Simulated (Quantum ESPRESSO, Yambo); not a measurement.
# PbO (P4/nmm): Bethe-Salpeter spectra with Yambo, part 4 of 5

Aim: the absorption spectrum of PbO (P4/nmm) with electron-hole interaction, and what each part of the kernel does.

Quantum ESPRESSO 7.5 and Yambo 5.3.0; PBE and many-body steps on it, plane waves. Known limits of the many-body steps: not at the basis limit; no spin-orbit coupling; coarse k mesh; bindings not settled in the k mesh.

So far. Step 17 (Empty states on the mesh, 6×6×6 mesh, 46 bands): On this mesh the gap is 1.140 eV. Step 19 (k mesh (6×6×6)): The lowest state lies at 1.868 eV, 0.228 eV under the direct gap.

The database entry behind the starting cell differs from later determinations by our own check (c about 1 % long), so it need not match the best structure at ambient conditions.

**20. Triplet (no exchange term)**

Level of this step: Bethe-Salpeter equation on PBE with a scissors shift, plane waves, norm-conserving pseudopotentials (Yambo).

The input, bse13.in:

```
optics
bss
bse
em1s
dipoles
rim_cut
RandQpts= 1000000
RandGvec= 1 RL
Chimod= "HARTREE"
BSKmod= "SEX"
BSEmod= "resonant"
BSSmod= "d"
BSENGexx= 1 RL
BSENGBlk= 4 Ry
% BSEQptR
 1 | 1 |
%
% BSEBands
 25 | 32 |
%
% BEnRange
 0 | 4 | eV
%
% BDmRange
 0.1 | 0.1 | eV
%
BEnSteps= 81
% BLongDir
 1 | 0 | 0 |
%
% BndsRnXs
 9 | 46 |
%
NGsBlkXs= 4 Ry
% LongDrXs
 1 | 1 | 1 |
%
% KfnQP_E
 -0.044 | 1.0 | 1.0 |
%
WRbsWF
FFTGvecs= 34 Ry
```

Command:

```
> OMP_NUM_THREADS=1 mpirun -n 4 yambo -F bse13.in -J bse13,bse12_W -C bse13 > bse13.log
```

Log:

```text
 Yambo, version 5.3.0

 [02] CORE Variables Setup
 =========================

  [... cell, symmetries and grids as in the set-up ...]

  [02.05] Energies & Occupations
  ==============================

  [X] === General ===
  [X] Electronic Temperature                        :  0.000000  0.000000 [eV K]
  [X] Bosonic    Temperature                        :  0.000000  0.000000 [eV K]
  [X] Finite Temperature mode                       : no
  [X] El. density                                   :  0.70435E+24 [cm-3]
[...]
[06] Dipoles
 ============

  [06.01] Setup: observables and procedures
  =========================================

  [WARNING] [r,Vnl^pseudo] included in position and velocity dipoles.

  [WARNING] In case H contains other non local terms, these are neglected

 [07] Static Dielectric Matrix
 =============================

    [08.01.05.02] Main kernel loop
    ==============================

    [08.01.05.03] Wave-Function Phases
    ==================================

    [BSE] WF phases found       :  42.79297 [o/o]

   [08.01.06] BSE solver(s) @q1
   ============================

   [08.01.07] Diago Solver @q1
   ===========================

 [11] Game Over & Game summary
```

On 4 MPI ranks of Arm Neoverse V1, shared host.

The lowest triplet lies at 1.865 eV; without spin-orbit coupling triplets are dark, so no spectrum is read.

**21. Empty states on the mesh, 8×8×6 mesh, 46 bands**

This step: Quantum ESPRESSO 7.5; DFT, PBE, plane waves, norm-conserving pseudopotentials.

The input, pw.in:

```
&control
  calculation = 'nscf'
  prefix = 'x'
  outdir = 'o'
  pseudo_dir = 'pseudo'
/
&system
  ibrav = 0
  nat = 4
  ntyp = 2
  ecutwfc = 76.0
  nbnd = 46
  force_symmorphic = .true.
/
&electrons
  conv_thr = 1e-9
  electron_maxstep = 80
  diago_full_acc = .true.
  diago_thr_init = 5e-6
/
ATOMIC_SPECIES
  Pb 207.2 Pb.upf
  O 15.999 O.upf
CELL_PARAMETERS angstrom
  3.9600000000 0.0000000000 0.0000000000
  0.0000000000 3.9600000000 0.0000000000
  0.0000000000 0.0000000000 5.0700000000
ATOMIC_POSITIONS crystal
  Pb 0.0000000000 0.5000000000 0.2385140000
  Pb 0.5000000000 0.0000000000 0.7614860000
  O 0.0000000000 0.0000000000 0.0000000000
  O 0.5000000000 0.5000000000 0.0000000000
K_POINTS automatic
  8 8 6 0 0 0
```

Command:

```
> OMP_NUM_THREADS=1 mpirun -n 4 pw.x -nk 4 -in pw.in > pw.out
```

Log:

```text
[banner, memory and clock lines left out]
Program PWSCF v.7.5 starts

     Atomic positions and unit cell read from directory:
     o/x.save/

     Message from routine setup:
     using ibrav=0 with symmetry is DISCOURAGED, use correct ibrav instead

     G-vector sticks info

     bravais-lattice index     =            0
     lattice parameter (alat)  =       7.4833  a.u.
     unit-cell volume          =     536.5311 (a.u.)^3
     number of atoms/cell      =            4
     number of atomic types    =            2
     number of electrons       =        56.00
[...]
25.7884  26.0907  26.6083  26.6083  26.6974  27.0533

          k = 0.0000 0.0000 0.2604 (  6022 PWs)   bands (ev):

  -128.2830-128.2830 -69.9773 -69.9773 -69.9770 -69.9770 -69.9734 -69.9729
[...]
8.7363   8.8653   8.8653   9.7774  12.5894  14.7229  14.7229  15.1858
    18.6458  18.7448  18.7448  19.0251  23.5647  24.3803  24.6244  24.8461
    25.2514  25.2514  26.4350  26.4490  26.4490  27.4450

          k = 0.0000 0.0000-0.3905 (  6026 PWs)   bands (ev):

     [... further k-points ...]

     highest occupied, lowest unoccupied level (ev):    10.4903   11.6307

     XML data file, pseudopotentials, collected wavefunctions
```

Elapsed: 25 s, on 4 MPI ranks; peak memory 0.34 GiB; 99 s of CPU time.

Numbers from this step:

- gap: 1.140 eV
- k of the valence top: 0, 0, 0
- k of the conduction bottom: -0.5, -0.5, 0
- least direct gap: 2.140 eV
- k points computed: 60
- lowest point of the top converged band, above the valence top: 16.56 eV

On this mesh the gap is 1.140 eV.

**22. Conversion and set-up**

This step: Yambo 5.3.0; conversion and set-up on PBE, plane waves, norm-conserving pseudopotentials.

Command:

```
> (cd o/x.save; p2y > p2y.log; mv SAVE ../..); yambo > setup.log
```

Log:

```text
 Yambo, version 5.3.0

 [02] CORE Variables Setup
 =========================

  [02.01] Unit cells
  ==================

  Cell kind             :  Unknown
  Atoms in the cell     :  Pb  O
  number of Pb atoms    :  2
  number of O  atoms    :  2

  List of atomic masses
  Mass of Pb    :  207.2000
  Mass of O     :  15.99900

  List of atomic coordinates    : [cc]
  Pb1       :  0.000000  3.741658  2.285182  order 1
  Pb2       :  3.741658  0.000000  7.295730  order 2
  O1       :  0.000000  0.000000  0.000000  order 3
  O2       :  3.741658  3.741658  0.000000  order 4

[...]
Q [ 1]         [rlu]:  0.000000  0.000000  0.000000
 Q [ 2]         [rlu]:  0.000000  0.000000  0.166667
 Q [ 3]         [rlu]:  0.000000  0.000000  0.333333
[...]
Q [ 8]         [rlu]:  0.000000  0.125000 -0.500000
 Q [ 9]         [rlu]:  0.000000  0.250000  0.000000
 Q [10]         [rlu]:  0.000000  0.250000  0.166667
     [... 38 further rows ...]
 Q [49]         [rlu]:  0.375000  0.375000  0.000000
 Q [50]         [rlu]:  0.375000  0.375000  0.166667

 Remaining 10 points informations can be written running with -fatlog

  [03.01] X indexes
  =================

   [03.01.01] Sigma indexes
   ========================

 [06] Game Over & Game summary
```

**23. k mesh (8×8×6)**

This step: Bethe-Salpeter equation on PBE with a scissors shift, plane waves, norm-conserving pseudopotentials.

bse15.in, as its differences from bse13.in of step 20:

```diff
@@ -12,3 +12,3 @@
 BSSmod= "d"
-BSENGexx= 1 RL
+BSENGexx= 20 Ry
 BSENGBlk= 4 Ry
@@ -18,3 +18,3 @@
 % BSEBands
- 25 | 32 |
+ 26 | 31 |
 %
```

Command:

```
> OMP_NUM_THREADS=1 mpirun -n 4 yambo -F bse15.in -J bse15 -C bse15 > bse15.log
```

Log:

```text
 Yambo, version 5.3.0

 [02] CORE Variables Setup
 =========================

  [... cell, symmetries and grids as in the set-up ...]

  [02.05] Energies & Occupations
  ==============================

  [X] === General ===
  [X] Electronic Temperature                        :  0.000000  0.000000 [eV K]
  [X] Bosonic    Temperature                        :  0.000000  0.000000 [eV K]
  [X] Finite Temperature mode                       : no
  [X] El. density                                   :  0.70435E+24 [cm-3]
[...]
[08.01.04] Independent Particles properties @q1
   ===============================================

   ==========================================================

   [BSE] Exchange components :   837
   [BSE] Correlation components :    91   343

    [08.01.05.01] Screened interaction header I/O
    =============================================

    [08.01.05.02] Main kernel loop
    ==============================

    [08.01.05.03] Wave-Function Phases
    ==================================

    [BSE] WF phases found       :  48.00347 [o/o]

   [08.01.06] BSE solver(s) @q1
   ============================

   [08.01.07] Diago Solver @q1
   ===========================

 [11] Game Over & Game summary
```

Numbers from this step:

```
transitions in the window                                      : 3456
direct gap of the transition levels                            : 2.096 eV
lowest state                                                   : 1.906 eV
first strong exciton (over a fiftieth of the strongest listed) : 1.906 eV
binding of the lowest state below the direct gap               : 0.1896 eV
Coulomb term of one mesh cell                                  : 0.2108 eV
```

The binding is 0.90 times the screened Coulomb term of one mesh cell (0.21 eV), so it is not shown settled.

The lowest state lies at 1.906 eV, 0.190 eV under the direct gap.

Field along x; broadening 0.1 eV; transition window only. Limits: finite bands, cutoff and mesh; no spin-orbit coupling; exciton not shown settled in the k mesh. ε₂ against photon energy; read off at these points:

| photon energy (eV) | BSE | no electron-hole interaction |
| --- | --- | --- |
| 0.0 | 0.0703 | 0.0494 |
| 0.2 | 0.0801 | 0.0550 |
| 0.4 | 0.0923 | 0.0618 |
| 0.6 | 0.108 | 0.0700 |
| 0.8 | 0.128 | 0.0801 |
| 1.0 | 0.155 | 0.0929 |
| 1.2 | 0.195 | 0.110 |
| 1.4 | 0.258 | 0.133 |
| 1.6 | 0.387 | 0.168 |
| 1.8 | 0.888 | 0.236 |
| 2.0 | 1.20 | 0.495 |
| 2.2 | 1.74 | 0.598 |
| 2.4 | 2.46 | 0.885 |
| 2.6 | 4.30 | 1.18 |
| 2.8 | 8.56 | 1.97 |
| 3.0 | 12.5 | 3.68 |
| 3.2 | 19.3 | 4.51 |
| 3.4 | 13.3 | 7.41 |
| 3.6 | 12.0 | 11.1 |
| 3.8 | 8.89 | 13.2 |
| 4.0 | 5.87 | 13.0 |

The window of bands is narrower than in the first exciton run, so this row is not like for like with it.

The program warns that the window of bands cuts a degenerate level, which breaks the symmetry of states and spectrum.

**24. Triplet (no exchange term)**

bse16.in, as its differences from bse15.in of step 23:

```diff
@@ -12,3 +12,3 @@
 BSSmod= "d"
-BSENGexx= 20 Ry
+BSENGexx= 1 RL
 BSENGBlk= 4 Ry
```

Command:

```
> OMP_NUM_THREADS=1 mpirun -n 4 yambo -F bse16.in -J bse16,bse15_W -C bse16 > bse16.log
```

Log:

```text
 Yambo, version 5.3.0

 [02] CORE Variables Setup
 =========================

  [... cell, symmetries and grids as in the set-up ...]

  [02.05] Energies & Occupations
  ==============================

  [X] === General ===
  [X] Electronic Temperature                        :  0.000000  0.000000 [eV K]
  [X] Bosonic    Temperature                        :  0.000000  0.000000 [eV K]
  [X] Finite Temperature mode                       : no
  [X] El. density                                   :  0.70435E+24 [cm-3]
[...]
[06] Dipoles
 ============

  [06.01] Setup: observables and procedures
  =========================================

  [WARNING] [r,Vnl^pseudo] included in position and velocity dipoles.

  [WARNING] In case H contains other non local terms, these are neglected

 [07] Static Dielectric Matrix
 =============================

    [08.01.05.02] Main kernel loop
    ==============================

    [08.01.05.03] Wave-Function Phases
    ==================================

    [BSE] WF phases found       :  48.00347 [o/o]

   [08.01.06] BSE solver(s) @q1
   ============================

   [08.01.07] Diago Solver @q1
   ===========================

 [11] Game Over & Game summary
```

The lowest triplet lies at 1.904 eV; without spin-orbit coupling triplets are dark, so no spectrum is read.

The program warns that the window of bands cuts a degenerate level, which breaks the symmetry of states and spectrum.

**25. Empty states on the mesh, 10×10×8 mesh, 46 bands**

This step: Quantum ESPRESSO 7.5; DFT, PBE, plane waves, norm-conserving pseudopotentials.

Changes to pw.in since step 21:

```diff
@@ -33,2 +33,2 @@
 K_POINTS automatic
-  8 8 6 0 0 0
+  10 10 8 0 0 0
```

Command:

```
> OMP_NUM_THREADS=1 mpirun -n 4 pw.x -nk 4 -in pw.in > pw.out
```

Log:

```text
[banner, memory and clock lines left out]
Program PWSCF v.7.5 starts

     Atomic positions and unit cell read from directory:
     o/x.save/

     Message from routine setup:
     using ibrav=0 with symmetry is DISCOURAGED, use correct ibrav instead

     G-vector sticks info

     bravais-lattice index     =            0
     lattice parameter (alat)  =       7.4833  a.u.
     unit-cell volume          =     536.5311 (a.u.)^3
     number of atoms/cell      =            4
     number of atomic types    =            2
     number of electrons       =        56.00
[...]
4        O      tau(   4) = (   0.5000000   0.5000000   0.0000000  )

     number of k points=   105

     Number of k-points >= 100: set verbosity='high' to print them.

     Dense  grid:    48109 G-vectors     FFT dimensions: (  45,  45,  54)

     The potential is recalculated from file :
     o/x.save/charge-density

     Starting wfcs are   34 randomized atomic wfcs +   12 random wfcs

     Band Structure Calculation

     End of band structure calculation

     Number of k-points >= 100: set verbosity='high' to print the bands.

     highest occupied, lowest unoccupied level (ev):    10.4903   11.6307

     XML data file, pseudopotentials, collected wavefunctions
```

Run time: 43 s. Hardware: 4 MPI ranks; peak memory 0.35 GiB; 2.9 min of CPU time.

Numbers from this step:

| Item | Value |
| --- | --- |
| gap | 1.140 eV |
| k of the valence top | 0, 0, 0 |
| k of the conduction bottom | -0.5, -0.5, 0 |
| least direct gap | 2.140 eV |
| k points computed | 105 |
| lowest point of the top converged band, above the valence top | 16.63 eV |

On this mesh the gap is 1.140 eV.

**26. Conversion and set-up**

This step: Yambo 5.3.0; conversion and set-up on PBE, plane waves, norm-conserving pseudopotentials.

Command:

```
> (cd o/x.save; p2y > p2y.log; mv SAVE ../..); yambo > setup.log
```

Log:

```text
 Yambo, version 5.3.0

 [02] CORE Variables Setup
 =========================

  [02.01] Unit cells
  ==================

  Cell kind             :  Unknown
  Atoms in the cell     :  Pb  O
  number of Pb atoms    :  2
  number of O  atoms    :  2

  List of atomic masses
  Mass of Pb    :  207.2000
  Mass of O     :  15.99900

  List of atomic coordinates    : [cc]
  Pb1       :  0.000000  3.741658  2.285182  order 1
  Pb2       :  3.741658  0.000000  7.295730  order 2
  O1       :  0.000000  0.000000  0.000000  order 3
  O2       :  3.741658  3.741658  0.000000  order 4

[...]
BZ  Q-points                                      :   800

 K/Q-points units:
 rlu = crystal or reduced units; cc = cartesian coordinates; iku = interal k-units

 Q [  1]        [rlu]:  0.000000  0.000000  0.000000
 Q [  2]        [rlu]:  0.000000  0.000000  0.125000
 Q [  3]        [rlu]:  0.000000  0.000000  0.250000
[...]
[... 38 further rows ...]
 Q [ 49]        [rlu]:  0.100000  0.400000  0.375000
 Q [ 50]        [rlu]:  0.100000  0.400000 -0.500000

 Remaining 55 points informations can be written running with -fatlog

  [03.01] X indexes
  =================

   [03.01.01] Sigma indexes
   ========================

 [06] Game Over & Game summary
```

**27. k mesh (10×10×8)**

This step: Bethe-Salpeter equation on PBE with a scissors shift, plane waves, norm-conserving pseudopotentials.

bse18.in, as its differences from bse16.in of step 24:

```diff
@@ -12,3 +12,3 @@
 BSSmod= "d"
-BSENGexx= 1 RL
+BSENGexx= 20 Ry
 BSENGBlk= 4 Ry
@@ -18,3 +18,3 @@
 % BSEBands
- 26 | 31 |
+ 27 | 30 |
 %
```

Command:

```
> OMP_NUM_THREADS=1 mpirun -n 4 yambo -F bse18.in -J bse18 -C bse18 > bse18.log
```

Log:

```text
 Yambo, version 5.3.0

 [02] CORE Variables Setup
 =========================

  [... cell, symmetries and grids as in the set-up ...]

  [02.05] Energies & Occupations
  ==============================

  [X] === General ===
  [X] Electronic Temperature                        :  0.000000  0.000000 [eV K]
  [X] Bosonic    Temperature                        :  0.000000  0.000000 [eV K]
  [X] Finite Temperature mode                       : no
  [X] El. density                                   :  0.70435E+24 [cm-3]
[...]
[08.01.04] Independent Particles properties @q1
   ===============================================

   ==========================================================

   [BSE] Exchange components :   837
   [BSE] Correlation components :    91   343

    [08.01.05.01] Screened interaction header I/O
    =============================================

    [08.01.05.02] Main kernel loop
    ==============================

    [08.01.05.03] Wave-Function Phases
    ==================================

    [BSE] WF phases found       :  53.73512 [o/o]

   [08.01.06] BSE solver(s) @q1
   ============================

   [08.01.07] Diago Solver @q1
   ===========================

 [11] Game Over & Game summary
```

This step gave:

```yaml
transitions_in_the_window: 3200
direct_gap_of_the_transition_levels: 2.096 eV
lowest_state: 1.943 eV
first_strong_exciton_over_a_fiftieth_of_the_strongest_listed: 1.943 eV
binding_of_the_lowest_state_below_the_direct_gap: 0.1524 eV
coulomb_term_of_one_mesh_cell: 0.1651 eV
```

The binding is 0.92 times the screened Coulomb term of one mesh cell (0.17 eV), so it is not shown settled.

The lowest state lies at 1.943 eV, 0.152 eV under the direct gap.

Field along x; broadening 0.1 eV; transition window only. Limits: finite bands, cutoff and mesh; no spin-orbit coupling; exciton not shown settled in the k mesh. The ε₂ by photon energy; read off at these points:

| photon energy (eV) | BSE | no electron-hole interaction |
| --- | --- | --- |
| 0.00 | 0.0494 | 0.0363 |
| 0.20 | 0.0566 | 0.0407 |
| 0.40 | 0.0655 | 0.0460 |
| 0.60 | 0.0768 | 0.0525 |
| 0.80 | 0.0917 | 0.0605 |
| 1.00 | 0.112 | 0.0707 |
| 1.20 | 0.141 | 0.0842 |
| 1.40 | 0.187 | 0.103 |
| 1.60 | 0.276 | 0.131 |
| 1.80 | 0.559 | 0.182 |
| 2.00 | 1.18 | 0.345 |
| 2.20 | 1.71 | 0.548 |
| 2.40 | 2.34 | 0.798 |
| 2.60 | 2.71 | 1.30 |
| 2.80 | 4.52 | 1.75 |
| 3.00 | 12.6 | 2.11 |
| 3.10 | 13.7 | 2.63 |
| 3.20 | 11.8 | 4.24 |
| 3.40 | 11.4 | 6.99 |
| 3.60 | 8.24 | 9.78 |
| 3.80 | 6.50 | 11.2 |
| 3.85 | 6.12 | 11.8 |
| 4.00 | 4.63 | 10.2 |

The window of bands is narrower than in the first exciton run, so this row is not like for like with it.

The program warns that the window of bands cuts a degenerate level, which breaks the symmetry of states and spectrum.

**28. Triplet (no exchange term)**

bse19.in, as its differences from bse18.in of step 27:

```diff
@@ -12,3 +12,3 @@
 BSSmod= "d"
-BSENGexx= 20 Ry
+BSENGexx= 1 RL
 BSENGBlk= 4 Ry
```

Command:

```
> OMP_NUM_THREADS=1 mpirun -n 4 yambo -F bse19.in -J bse19,bse18_W -C bse19 > bse19.log
```

Log:

```text
 Yambo, version 5.3.0

 [02] CORE Variables Setup
 =========================

  [... cell, symmetries and grids as in the set-up ...]

  [02.05] Energies & Occupations
  ==============================

  [X] === General ===
  [X] Electronic Temperature                        :  0.000000  0.000000 [eV K]
  [X] Bosonic    Temperature                        :  0.000000  0.000000 [eV K]
  [X] Finite Temperature mode                       : no
  [X] El. density                                   :  0.70435E+24 [cm-3]
[...]
[06] Dipoles
 ============

  [06.01] Setup: observables and procedures
  =========================================

  [WARNING] [r,Vnl^pseudo] included in position and velocity dipoles.

  [WARNING] In case H contains other non local terms, these are neglected

 [07] Static Dielectric Matrix
 =============================

    [08.01.05.02] Main kernel loop
    ==============================

    [08.01.05.03] Wave-Function Phases
    ==================================

    [BSE] WF phases found       :  53.73512 [o/o]

   [08.01.06] BSE solver(s) @q1
   ============================

   [08.01.07] Diago Solver @q1
   ===========================

 [11] Game Over & Game summary
```

The lowest triplet lies at 1.942 eV; without spin-orbit coupling triplets are dark, so no spectrum is read.

The program warns that the window of bands cuts a degenerate level, which breaks the symmetry of states and spectrum.

(Part 4 of 5 ends here.)

[Paths, hosts, dates, memory and timing lines, banners, echoed tables and standing remarks are left out of the program output.]

[Logs are printed without paths, hosts, clocks, repeated set-up lines and the standing remarks that a program may print on its own settings, such as how far it seeks lower states.]

[Runs of the session that timed out or met a known fault of the program may be left out.]

[Hosts, paths, dates, database ids (printed as entryN), source tags and the programs' standing remarks are cut or masked in the printed files.]
